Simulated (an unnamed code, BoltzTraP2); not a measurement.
# Band extrema and thermoelectric coefficients of NaC, part 2 of 4

Aim: where do the bands of NaC have their extrema, how heavy are electrons and holes, and what Seebeck coefficient follows?

unnamed code; DFT PBE, scalar-relativistic, plane waves, PAW.

So far, gap on the ground-state mesh (eV): step 2 (a first look on a coarse mesh) 3.68; step 3 (relaxing cell and atoms) 3.51. The relaxed cell has a, b, c = 4.176, 5.429, 6.372 Å (conventional setting).

**4. Relaxing the structure**

Gaps and masses hang on the geometry, which is therefore relaxed at this level first.

The input, input.yaml:

```yaml
crystal:
  lattice:
    - [-2.0880121226, 2.7147407742, 3.1859285087]
    - [2.0880121226, -2.7147407742, 3.1859285087]
    - [2.0880121226, 2.7147407742, -3.1859285087]
  atoms:
    - { symbol: Na, position: [0.7548403418, 0.7548403418, 0.0] }
    - { symbol: Na, position: [0.2451596582, 0.2451596582, 0.0] }
    - { symbol: C, position: [0.6162073614, 0.0, 0.6162073614] }
    - { symbol: C, position: [0.3837926386, 0.0, 0.3837926386] }
kpoints:
  mp_grid: { grid: [8, 8, 8] }
hamiltonian:
  xc: pbe
scf:
  occupations: { method: gaussian, width: 0.02 }
output:
  forces: true
  stress: true
  eigenvalues: true
  write_density: true
  write_potential: true
  elf: true
  volumetric_format: npy
relax:
  adjacent_minimum: "off"
  f_tol: 0.005
  max_steps: 80
  cell: { stress_tol: 0.05 }
```

Started as:

```
$ dft run input.yaml --threads 2 --pin off --max-ram 5120MiB --backend cpu --events-out ev --progress --plain --runs-dir out
```

Numbers of over 12 decimals in the logs are rounded to 6 here.

Output:

```text
[...]
Crystal: 4 atoms, lattice volume = 72.237 Å³
Basis set: ecut = 420 eV, 1389 PW (Γ), exchange–correlation on 64×64×64 points (8 copies of the dense FFT grid, shifted against one another)
Bands: 17, of which v1, the nominal top of the filled ones, is band 13 counted from 1 (12 counted from 0)
Symmetry: 8 space group operations
[...]
k-points: 95 of 512
[...]
SCF iter   1: F=—  HF=-3473.828919 eV  |F-HF|=—  |Δ(HF+E_count)|=         —  Δρ=1.66e-3  dr2=2.24e-3  ethr=1.77e-3  ⟨swp⟩=5.7  Hψ=7176  notcnv=0
[...]
SCF iter   6: F=-3473.832687 eV  HF=-3473.832687 eV  |F-HF|=2.22e-9  |Δ(HF+E_count)|=   4.15e-7  Δρ=4.00e-6  dr2=8.13e-9  ethr=3.85e-10  ⟨swp⟩=9.9  Hψ=10750  notcnv=0
SCF 1 converged in 6 iterations: F = -3473.832687 eV  dr2 = 8.13e-9
  Residual-converged pass: ⟨swp⟩=1.0  Hψ=1995  notcnv=0  max |occ|·‖R‖ = 7.1e-9 eV (tolerance 1.0e-8 eV)  dr2=8.13e-9  dr2_onsite=4.32e-10  max |Δocc| = 0.0e0
[...]
relax step   1: F+E_penalty+E_count = -3473.83268681 eV  Δ(F+E_penalty+E_count) = +0.000e0 eV  max|allowed force component| = 6.878e-3 eV/Å  Δτ_max = 0.0000 Å  P = -0.012 GPa  Ω = 72.237 Å³  (6 SCF iters, dr2 threshold 1.00e-7 eV, accepted)
Crystal: 4 atoms, lattice volume = 72.222 Å³
[...]
SCF iter   5: F=-3473.832709 eV  HF=-3473.832709 eV  |F-HF|=1.01e-9  |Δ(HF+E_count)|=   3.18e-9  Δρ=1.39e-6  dr2=8.68e-10  ethr=1.14e-11  ⟨swp⟩=5.9  Hψ=8334  notcnv=0
SCF 2 converged in 5 iterations: F = -3473.832709 eV  dr2 = 8.68e-10
relax step   2: F+E_penalty+E_count = -3473.83270880 eV  Δ(F+E_penalty+E_count) = -2.199e-5 eV  max|allowed force component| = 3.642e-3 eV/Å  Δτ_max = 0.0031 Å  P = -0.006 GPa  Ω = 72.222 Å³  energy of the carried Pulay correction = +1.310e-5 eV  (5 SCF iters, dr2 threshold 2.96e-9 eV, accepted)
[...]
SCF iter   1: F=—  HF=-3473.832537 eV  |F-HF|=—  |Δ(HF+E_count)|=         —  Δρ=5.25e-6  dr2=7.92e-9  ethr=9.90e-8  ⟨swp⟩=3.9  Hψ=11808  notcnv=0
eigensolver tolerance schedule: the retry pair's looser diagonalisation over-reported the residual by 3246.41 of it (diagonalisation noise at 0.12 of the residual, at the tolerance the schedule requests for it); recorded, not acted on — ethr = c·dr2/N_el stays at c = 1.0e-1
SCF iter   2: F=—  HF=-3473.832692 eV  |F-HF|=—  |Δ(HF+E_count)|=   1.55e-4  Δρ=2.88e-6  dr2=4.63e-9  ethr=3.05e-11  ⟨swp⟩=3.3  Hψ=3890  notcnv=0
[...]
SCF iter   5: F=-3473.832692 eV  HF=-3473.832692 eV  |F-HF|=1.82e-12  |Δ(HF+E_count)|=  2.97e-10  Δρ=8.23e-8  dr2=4.36e-12  ethr=1.00e-12  ⟨swp⟩=4.4  Hψ=7547  notcnv=0
SCF 3 converged in 5 iterations: F = -3473.832692 eV  dr2 = 4.36e-12
relax step   3: F+E_penalty+E_count = -3473.83269198 eV  Δ(F+E_penalty+E_count) = +1.682e-5 eV  max|allowed force component| = 3.622e-3 eV/Å  Δτ_max = 0.0000 Å  P = -0.006 GPa  Ω = 72.222 Å³  stress off target by 1.59e-2 GPa  SCF on the basis re-selected at this cell (its energy is not comparable with the rows above)  (5 SCF iters)
basis re-selected at this cell: Δ(F+E_penalty+E_count) = +1.682e-5 eV, ΔP = -0.000 GPa vs the last step (what re-selecting the basis moved, of the pressure what is left beyond the Pulay correction that the steps carried, after the strain that the cell walked since its last selection, with what the two solves' SCF thresholds leave and, on support functions, any second-order correction that the steps lacked; it is no m [...]
SCF converged after 5 iterations
Free energy (F): -3473.832692 eV
[...]
Internal energy: -3473.832692 eV  (E = F + TS)
E sigma→0 (E₀):  -3473.832692 eV
Fermi energy:    3.067407 eV
[...]
--- Forces (eV/Å), atoms counted from 1 ---
  atom   1  Na     0.00000000     0.00000000    -0.00362212
  atom   2  Na     0.00000000     0.00000000     0.00362212
  atom   3  C      0.00000000    -0.00051067     0.00000000
  atom   4  C      0.00000000     0.00051067     0.00000000
  max |Σ_I F_I| component: 4.34e-19 eV/Å
--- Stress (GPa, compression-positive) ---
       -0.000575       0.000000       0.000000
        0.000000      -0.015922       0.000000
        0.000000       0.000000      -0.001640
  P = ⅓ Tr σ = -0.0060 GPa (-0.060 kbar)
--- Band table (eV; the first three rows and the last of 95) ---
  k-point 0: bands = [... 9 lower, -1.3337, -0.2267, 0.5504, 0.6480, 5.7149, 7.0288, 7.1581, 10.4315]
  k-point 1: bands = [... 9 lower, -1.4746, -0.1019, 0.4992, 0.6720, 5.8009, 6.7165, 7.2386, 10.3878]
  k-point 2: bands = [... 9 lower, -1.6915, -0.0586, 0.3839, 0.8796, 5.8489, 5.9776, 7.7524, 10.6291]
  k-point 94: bands = [... 9 lower, -1.8416, -0.5174, 0.4162, 0.8830, 7.1378, 8.0550, 8.0597, 8.3140]
--- Relaxed structure (2 steps of the walk, 2 accepted, 1 SCFs on fresh bases) ---
[...]
cell:  # Å, volume = 72.2216 Å³
    - [-2.086918, 2.716047, 3.185405]
    - [2.086918, -2.716047, 3.185405]
    - [2.086918, 2.716047, -3.185405]
  atoms:
    - { symbol: Na, position: [0.755324, 0.755324, 0] }
    - { symbol: Na, position: [0.244676, 0.244676, 0] }
    - { symbol: C, position: [0.616143, 0, 0.616143] }
    - { symbol: C, position: [0.383857, 0, 0.383857] }
```

Run time: 8.7 s. Hardware: 2 threads of Arm Neoverse V2, shared host; peak memory 0.4 GiB.

Little changed from the start: no atom moved by 0.005 Å and no cell edge by 0.1 %.

This step gave:

```
pressure                            : -0.006046 GPa
VBM k                               : 0.25, 0.25, 0.25
gap on the ground-state mesh        : 3.503 eV
direct gap on the ground-state mesh : 3.535 eV
```

Electrostatic potential energy in the bc plane of the conventional cell at fractional x = 0.000, with atoms of Na and C within 0.2 Å of it. With pseudopotentials it is smooth inside the atoms' cores, unlike the true potential.

Ten even steps from '_' (-65 eV) to '@' (6 eV), each cell a mean:
```
@@@@@@@@**....++--..==%%@@@@@@
%%@@@@@@@@####%%%%##%%@@@@@@@@
++##@@@@@@@@@@@@@@@@@@@@@@%%++
__==%%@@@@@@@@@@@@@@@@@@@@**..
__==%%@@@@@@@@@@@@@@@@@@@@**..
++##@@@@@@@@@@@@@@@@@@@@@@%%**
@@@@@@@@@@@@@@@@@@@@@@@@@@@@@@
@@@@@@@@@@@@@@@@@@@@@@@@@@@@@@
@@@@@@@@@@@@@@@@@@@@@@@@@@@@@@
@@@@@@@@@@@@@@@@@@@@@@@@@@@@@@
%%%%@@@@@@@@@@@@@@@@@@@@@@@@%%
::**%%@@@@@@@@@@@@@@@@@@@@##==
__--%%@@@@@@@@@@@@@@@@@@@@**__
..++%%@@@@@@@@@@@@@@@@@@@@##::
##%%@@@@@@@@@@@@@@@@@@@@@@@@##
@@@@@@@@%%====##**==**@@@@@@@@
@@@@@@@@++____==::__::%%@@@@@@
```
Columns run along b (5.4 Å; values clipped at the 3rd and 97th percentile), rows up along c (6.4 Å), edges of the conventional cell, whose origin can differ from the input's. Atoms in or near the plane, at fractional coordinates: Na at (0.00, 0.76), Na at (0.00, 0.24), C at (0.62, 0.00), C at (0.38, 0.00).

Valence density in the bc plane of the conventional cell at fractional x = 0.000, with atoms of Na and C within 0.2 Å of it. It is the smooth field of the valence electrons, not physical close to the nuclei.

Ten steps, logarithmic in the rise over the least value, from '0' (0 e/Å³) to '9' (18 e/Å³), each cell a mean:
```
001244555443100
111133333332111
641111222211126
972000000000159
972000000000158
630000000000025
100000000000001
000000000000000
000000000000000
000000000000000
310000000000012
851000000000037
972000000000159
861011111110148
421122222221113
001234444443100
001245555553200
```
Columns run along b (5.4 Å), rows up along c (6.4 Å), edges of the conventional cell, whose origin can differ from the input's. Atoms in or near the plane, at fractional coordinates: Na at (0.00, 0.76), Na at (0.00, 0.24), C at (0.62, 0.00), C at (0.38, 0.00).

ELF in the bc plane of the conventional cell at fractional x = 0.000, with atoms of Na and C within 0.2 Å of it. It is the smooth field of the valence electrons, not physical close to the nuclei.

Ten even steps from '_' (0.00) to '@' (0.95), each cell a mean:
```
__..##@@@@++==%%**--##@@@@==__
..__::%%@@##**%%##**%%@@++....
++==..--####******####++..::++
--++::__--++======++==....++==
==++--____..::::::::..__..++++
++==..____________________::++
..__________________________..
______________________________
______________________________
______________________________
--::______________________..--
++++::______......________==++
--++--__..----------::__..++==
++++....++**++++++****--__==++
==::..++%%##########%%##::..--
__..==@@@@****%%##++%%@@##::__
__--%%@@@@----%%**..##@@@@++__
```
Columns run along b (5.4 Å), rows up along c (6.4 Å), edges of the conventional cell, whose origin can differ from the input's. Atoms in or near the plane, at fractional coordinates: Na at (0.00, 0.76), Na at (0.00, 0.24), C at (0.62, 0.00), C at (0.38, 0.00).

**5. Tighter thresholds**

The runs that follow take small differences, which need a base closer to rest than an ordinary relaxation gives.

The input, input.yaml:

```yaml
crystal:
  lattice:
    - [-2.0869178691, 2.7160474092, 3.1854047785]
    - [2.0869178691, -2.7160474092, 3.1854047785]
    - [2.0869178691, 2.7160474092, -3.1854047785]
  atoms:
    - { symbol: Na, position: [0.7553244497, 0.7553244497, 0.0] }
    - { symbol: Na, position: [0.2446755503, 0.2446755503, 0.0] }
    - { symbol: C, position: [0.6161426925, 0.0, 0.6161426925] }
    - { symbol: C, position: [0.3838573075, 0.0, 0.3838573075] }
kpoints:
  mp_grid: { grid: [8, 8, 8] }
hamiltonian:
  xc: pbe
scf:
  occupations: { method: fixed }
output:
  forces: true
  stress: true
  eigenvalues: true
relax:
  adjacent_minimum: "off"
  f_tol: 0.001
  max_steps: 60
  cell: { stress_tol: 0.01 }
```

Output:

```text
[...]
Crystal: 4 atoms, lattice volume = 72.222 Å³
Basis set: ecut = 420 eV, 1389 PW (Γ), exchange–correlation on 64×64×64 points (8 copies of the dense FFT grid, shifted against one another)
Bands: 17, of which v1, the nominal top of the filled ones, is band 13 counted from 1 (12 counted from 0)
Symmetry: 8 space group operations
[...]
k-points: 95 of 512
[...]
--- Relaxed structure (3 steps of the walk, 3 accepted, 1 SCFs on fresh bases) ---
[...]
cell:  # Å, volume = 72.2136 Å³
    - [-2.087182, 2.715463, 3.185333]
    - [2.087182, -2.715463, 3.185333]
    - [2.087182, 2.715463, -3.185333]
  atoms:
    - { symbol: Na, position: [0.755146, 0.755146, 0] }
    - { symbol: Na, position: [0.244854, 0.244854, 0] }
    - { symbol: C, position: [0.616167, 0.0, 0.616167] }
    - { symbol: C, position: [0.383833, 0.0, 0.383833] }
[key lines of the parts left out:]
SCF converged after 7 iterations
Free energy (F): -3473.832700 eV
Fermi energy:    1.317356 eV
P = ⅓ Tr σ = -0.0006 GPa (-0.006 kbar)
```

The job ended after 10 s (2 threads; peak memory 0.39 GiB; 20 s of CPU time).

Little changed from the start: no atom moved by 0.005 Å and no cell edge by 0.1 %.

This step gave:

| Property | Result |
| --- | --- |
| pressure | -6.21e-4 GPa |
| volume per atom | 18.05 Å³ |
| gap on the ground-state mesh | 3.502 eV |

**6. Band mesh and path**

A mesh of 12×12×12 points at fixed density shows where the extrema lie and feeds the interpolation.

The input, input.yaml:

```yaml
crystal:
  lattice:
    - [-2.0871819034, 2.7154634193, 3.1853333038]
    - [2.0871819034, -2.7154634193, 3.1853333038]
    - [2.0871819034, 2.7154634193, -3.1853333038]
  atoms:
    - { symbol: Na, position: [0.7551457226, 0.7551457226, 0.0] }
    - { symbol: Na, position: [0.2448542774, 0.2448542774, 0.0] }
    - { symbol: C, position: [0.6161670949, 0.0, 0.6161670949] }
    - { symbol: C, position: [0.3838329051, 0.0, 0.3838329051] }
kpoints:
  mp_grid: { grid: [8, 8, 8] }
  band_path:
    path:
      - [[0.0, 0.0, 0.0], [0.5, 0.5, -0.5], [0.35733734, 0.64266266, -0.35733734]]
      - [[-0.35733734, 0.35733734, 0.35733734], [0.0, 0.0, 0.0], [0.43168462, -0.43168462, 0.43168462]]
      - [[0.56831538, 0.43168462, -0.43168462], [0.5, 0.5, -0.5]]
      - [[0.0, 0.0, 0.0], [0.0, 0.5, 0.0], [0.25, 0.25, 0.25], [0.5, 0.0, 0.0], [0.0, 0.0, 0.0], [0.0, 0.0, 0.5], [0.25, 0.25, 0.25]]
    npoints: 8
hamiltonian:
  xc: pbe
scf:
  occupations: { method: gaussian, width: 0.01 }
  n_extra_bands: 10
output:
  eigenvalues: true
  boltztrap: { nscf_kmesh: [12, 12, 12] }
checkpoint:
  read: start.run
  write: ck
  compress: false
  write_wavefunctions: false
  write_every: 100000
```

Output:

```text
Warning: checkpoint.read: basis.xc_grid differs: saved 2, current 1 (points along each axis for each point of the dense box; where the key is left out runs that use forces, runs that use the stress, dielectric runs by a finite field, finite-displacement phonons, runs of phonons.displacement_patterns under a GGA or a meta-GGA, phonons by method: dfpt, dielectric runs by the response, runs on support functions, runs on [...]
[...]
Crystal: 4 atoms, lattice volume = 72.214 Å³
Basis set: ecut = 420 eV, 1389 PW (Γ)
Bands: 23, of which v1, the nominal top of the filled ones, is band 13 counted from 1 (12 counted from 0)
Symmetry: 8 space group operations
[...]
k-points: 95 of 512
[...]
SCF iter   2: F=-3473.832526 eV  HF=-3473.832526 eV  |F-HF|=5.62e-9  |Δ(HF+E_count)|=   2.61e-8  Δρ=2.30e-6  dr2=1.16e-9  ethr=2.74e-11  ⟨swp⟩=4.7  Hψ=6361  notcnv=0
SCF 1 converged in 2 iterations: F = -3473.832526 eV  dr2 = 1.16e-9
[...]
NSCF: frozen V_eff on 92 k-points
[...]
SCF converged after 2 iterations
Free energy (F): -3473.832526 eV
[...]
Internal energy: -3473.832526 eV  (E = F + TS)
E sigma→0 (E₀):  -3473.832526 eV
Fermi energy:    3.068218 eV
[...]
--- Band table (eV; the first three rows and the last of 95) ---
  k-point 0: bands = [... 9 lower, -1.3328, -0.2260, 0.5506, 0.6470, 5.7159, 7.0300, 7.1576, 10.4335, ... 6 higher]
  k-point 1: bands = [... 9 lower, -1.4739, -0.1014, 0.4994, 0.6715, 5.8018, 6.7167, 7.2394, 10.3892, ... 6 higher]
  k-point 2: bands = [... 9 lower, -1.6910, -0.0587, 0.3841, 0.8801, 5.8492, 5.9782, 7.7536, 10.6303, ... 6 higher]
  k-point 94: bands = [... 9 lower, -1.8406, -0.5173, 0.4151, 0.8836, 7.1397, 8.0547, 8.0599, 8.3148, ... 6 higher]
```

The job ended after 8.3 s (2 threads; peak memory 0.44 GiB; 16 s of CPU time).

Numbers from this step:

```
free energy     : -3473.8325 eV
energy per atom : -868.4581 eV
```

Electronic bands along the path, in eV, zero at the Fermi level of the run; v1 is the highest filled band, c1 the lowest empty one:

```csv
point,v4,v3,v2,v1,c1,c2,c3,c4
Γ,-4.40,-3.29,-2.52,-2.42,2.65,3.96,4.09,7.37
halfway,-4.67,-3.60,-2.54,-2.15,3.58,4.43,4.49,5.56
X,-4.91,-3.59,-2.65,-2.19,4.07,4.99,4.99,5.25
halfway,-4.86,-3.51,-2.84,-2.16,4.04,4.50,4.87,5.63
F2,-4.73,-3.31,-3.21,-2.13,3.71,3.97,4.51,6.07
jump to Σ0,-4.73,-3.31,-3.21,-2.13,3.71,3.97,4.51,6.07
halfway,-4.42,-3.61,-2.69,-2.28,3.08,3.24,4.05,6.75
Γ,-4.40,-3.29,-2.52,-2.42,2.65,3.96,4.09,7.37
halfway,-5.08,-2.94,-2.49,-2.10,3.02,3.68,4.08,5.77
Y0,-4.96,-3.54,-2.64,-2.10,4.01,4.60,4.85,5.15
jump to U0,-4.96,-3.54,-2.64,-2.10,4.01,4.60,4.85,5.15
halfway,-4.92,-3.57,-2.65,-2.16,4.06,4.87,4.95,5.21
X,-4.91,-3.59,-2.65,-2.19,4.07,4.99,4.99,5.25
jump to Γ,-4.40,-3.29,-2.52,-2.42,2.65,3.96,4.09,7.37
halfway,-4.45,-3.55,-2.58,-2.34,2.83,3.84,4.25,7.04
R,-4.50,-3.70,-2.65,-2.38,2.46,4.58,4.65,5.80
halfway,-4.70,-3.58,-2.75,-2.05,2.23,3.67,5.91,6.08
W,-4.86,-3.41,-2.91,-1.75,2.06,3.32,5.92,6.62
halfway,-5.03,-3.04,-2.88,-1.85,2.73,3.06,5.40,6.87
S,-5.19,-2.87,-2.51,-2.08,2.81,4.08,4.35,6.02
halfway,-4.87,-2.95,-2.47,-2.37,2.82,4.10,4.12,6.33
Γ,-4.40,-3.29,-2.52,-2.42,2.65,3.96,4.09,7.37
halfway,-4.76,-3.13,-2.68,-2.19,2.78,2.91,4.68,7.56
T,-4.93,-3.28,-2.83,-1.78,1.75,3.06,6.29,6.99
halfway,-4.90,-3.34,-2.87,-1.77,1.90,3.19,6.11,6.83
W,-4.86,-3.41,-2.91,-1.75,2.06,3.32,5.92,6.62
```

The electronic bands as a text plot (rows in eV, shown from -5.2 to 6.1 only; labels by their first letter):

```
    5.9 |        +++         +         +++++++   ++         +   +
    5.4 |   +  ++             ++ ++      +    ++
    4.9 |    +++++              +++             +          +
    4.4 |  ++++  ++            ++    ++++        +++     ++
    4.0 |++  + ++++++++++++++++ +++++++  +       ++++++++
    3.5 |   +      + + ++    +++          ++++  +       +       +
    3.0 | ++        ++++    ++      ++        +++++++    +++++++
    2.6 |+              ++++       +  ++++    +      ++++ ++
    2.1 |                                 ++++                 ++
    1.6 |                                                   +++
    1.2 |
    0.7 |
    0.2 |
   -0.3 |
   -0.7 |
   -1.2 |
   -1.7 |                      *           ****             *****
   -2.1 | **************     ** *** ***  **    *****     ***
   -2.6 |*********   **********************     **************
   -3.1 |         ***     ** ***           **********************
   -3.5 |*****************      **************                 **
   -4.0 |
   -4.5 |****      *********       ********          *****
   -5.0 |    ******         *******        **********     *******
         Γ     X F|Σ      Γ     YX|Γ    R   W    S     Γ     T  W
```

On this path the gap is indirect, 3.50 eV, with the valence top at W and the conduction bottom at T. The least direct gap is 3.54 eV.

(Part 2 of 4 ends here.)

[Launcher and loader lines and one remark on files are left out of these logs.]

[Logs are printed without paths, hosts, clocks, repeated set-up lines and the standing remarks that a program may print on its own settings, such as how far it seeks lower states.]

[Hosts, paths, dates, database ids (printed as entryN), source tags and the programs' standing remarks are cut or masked in the printed files.]
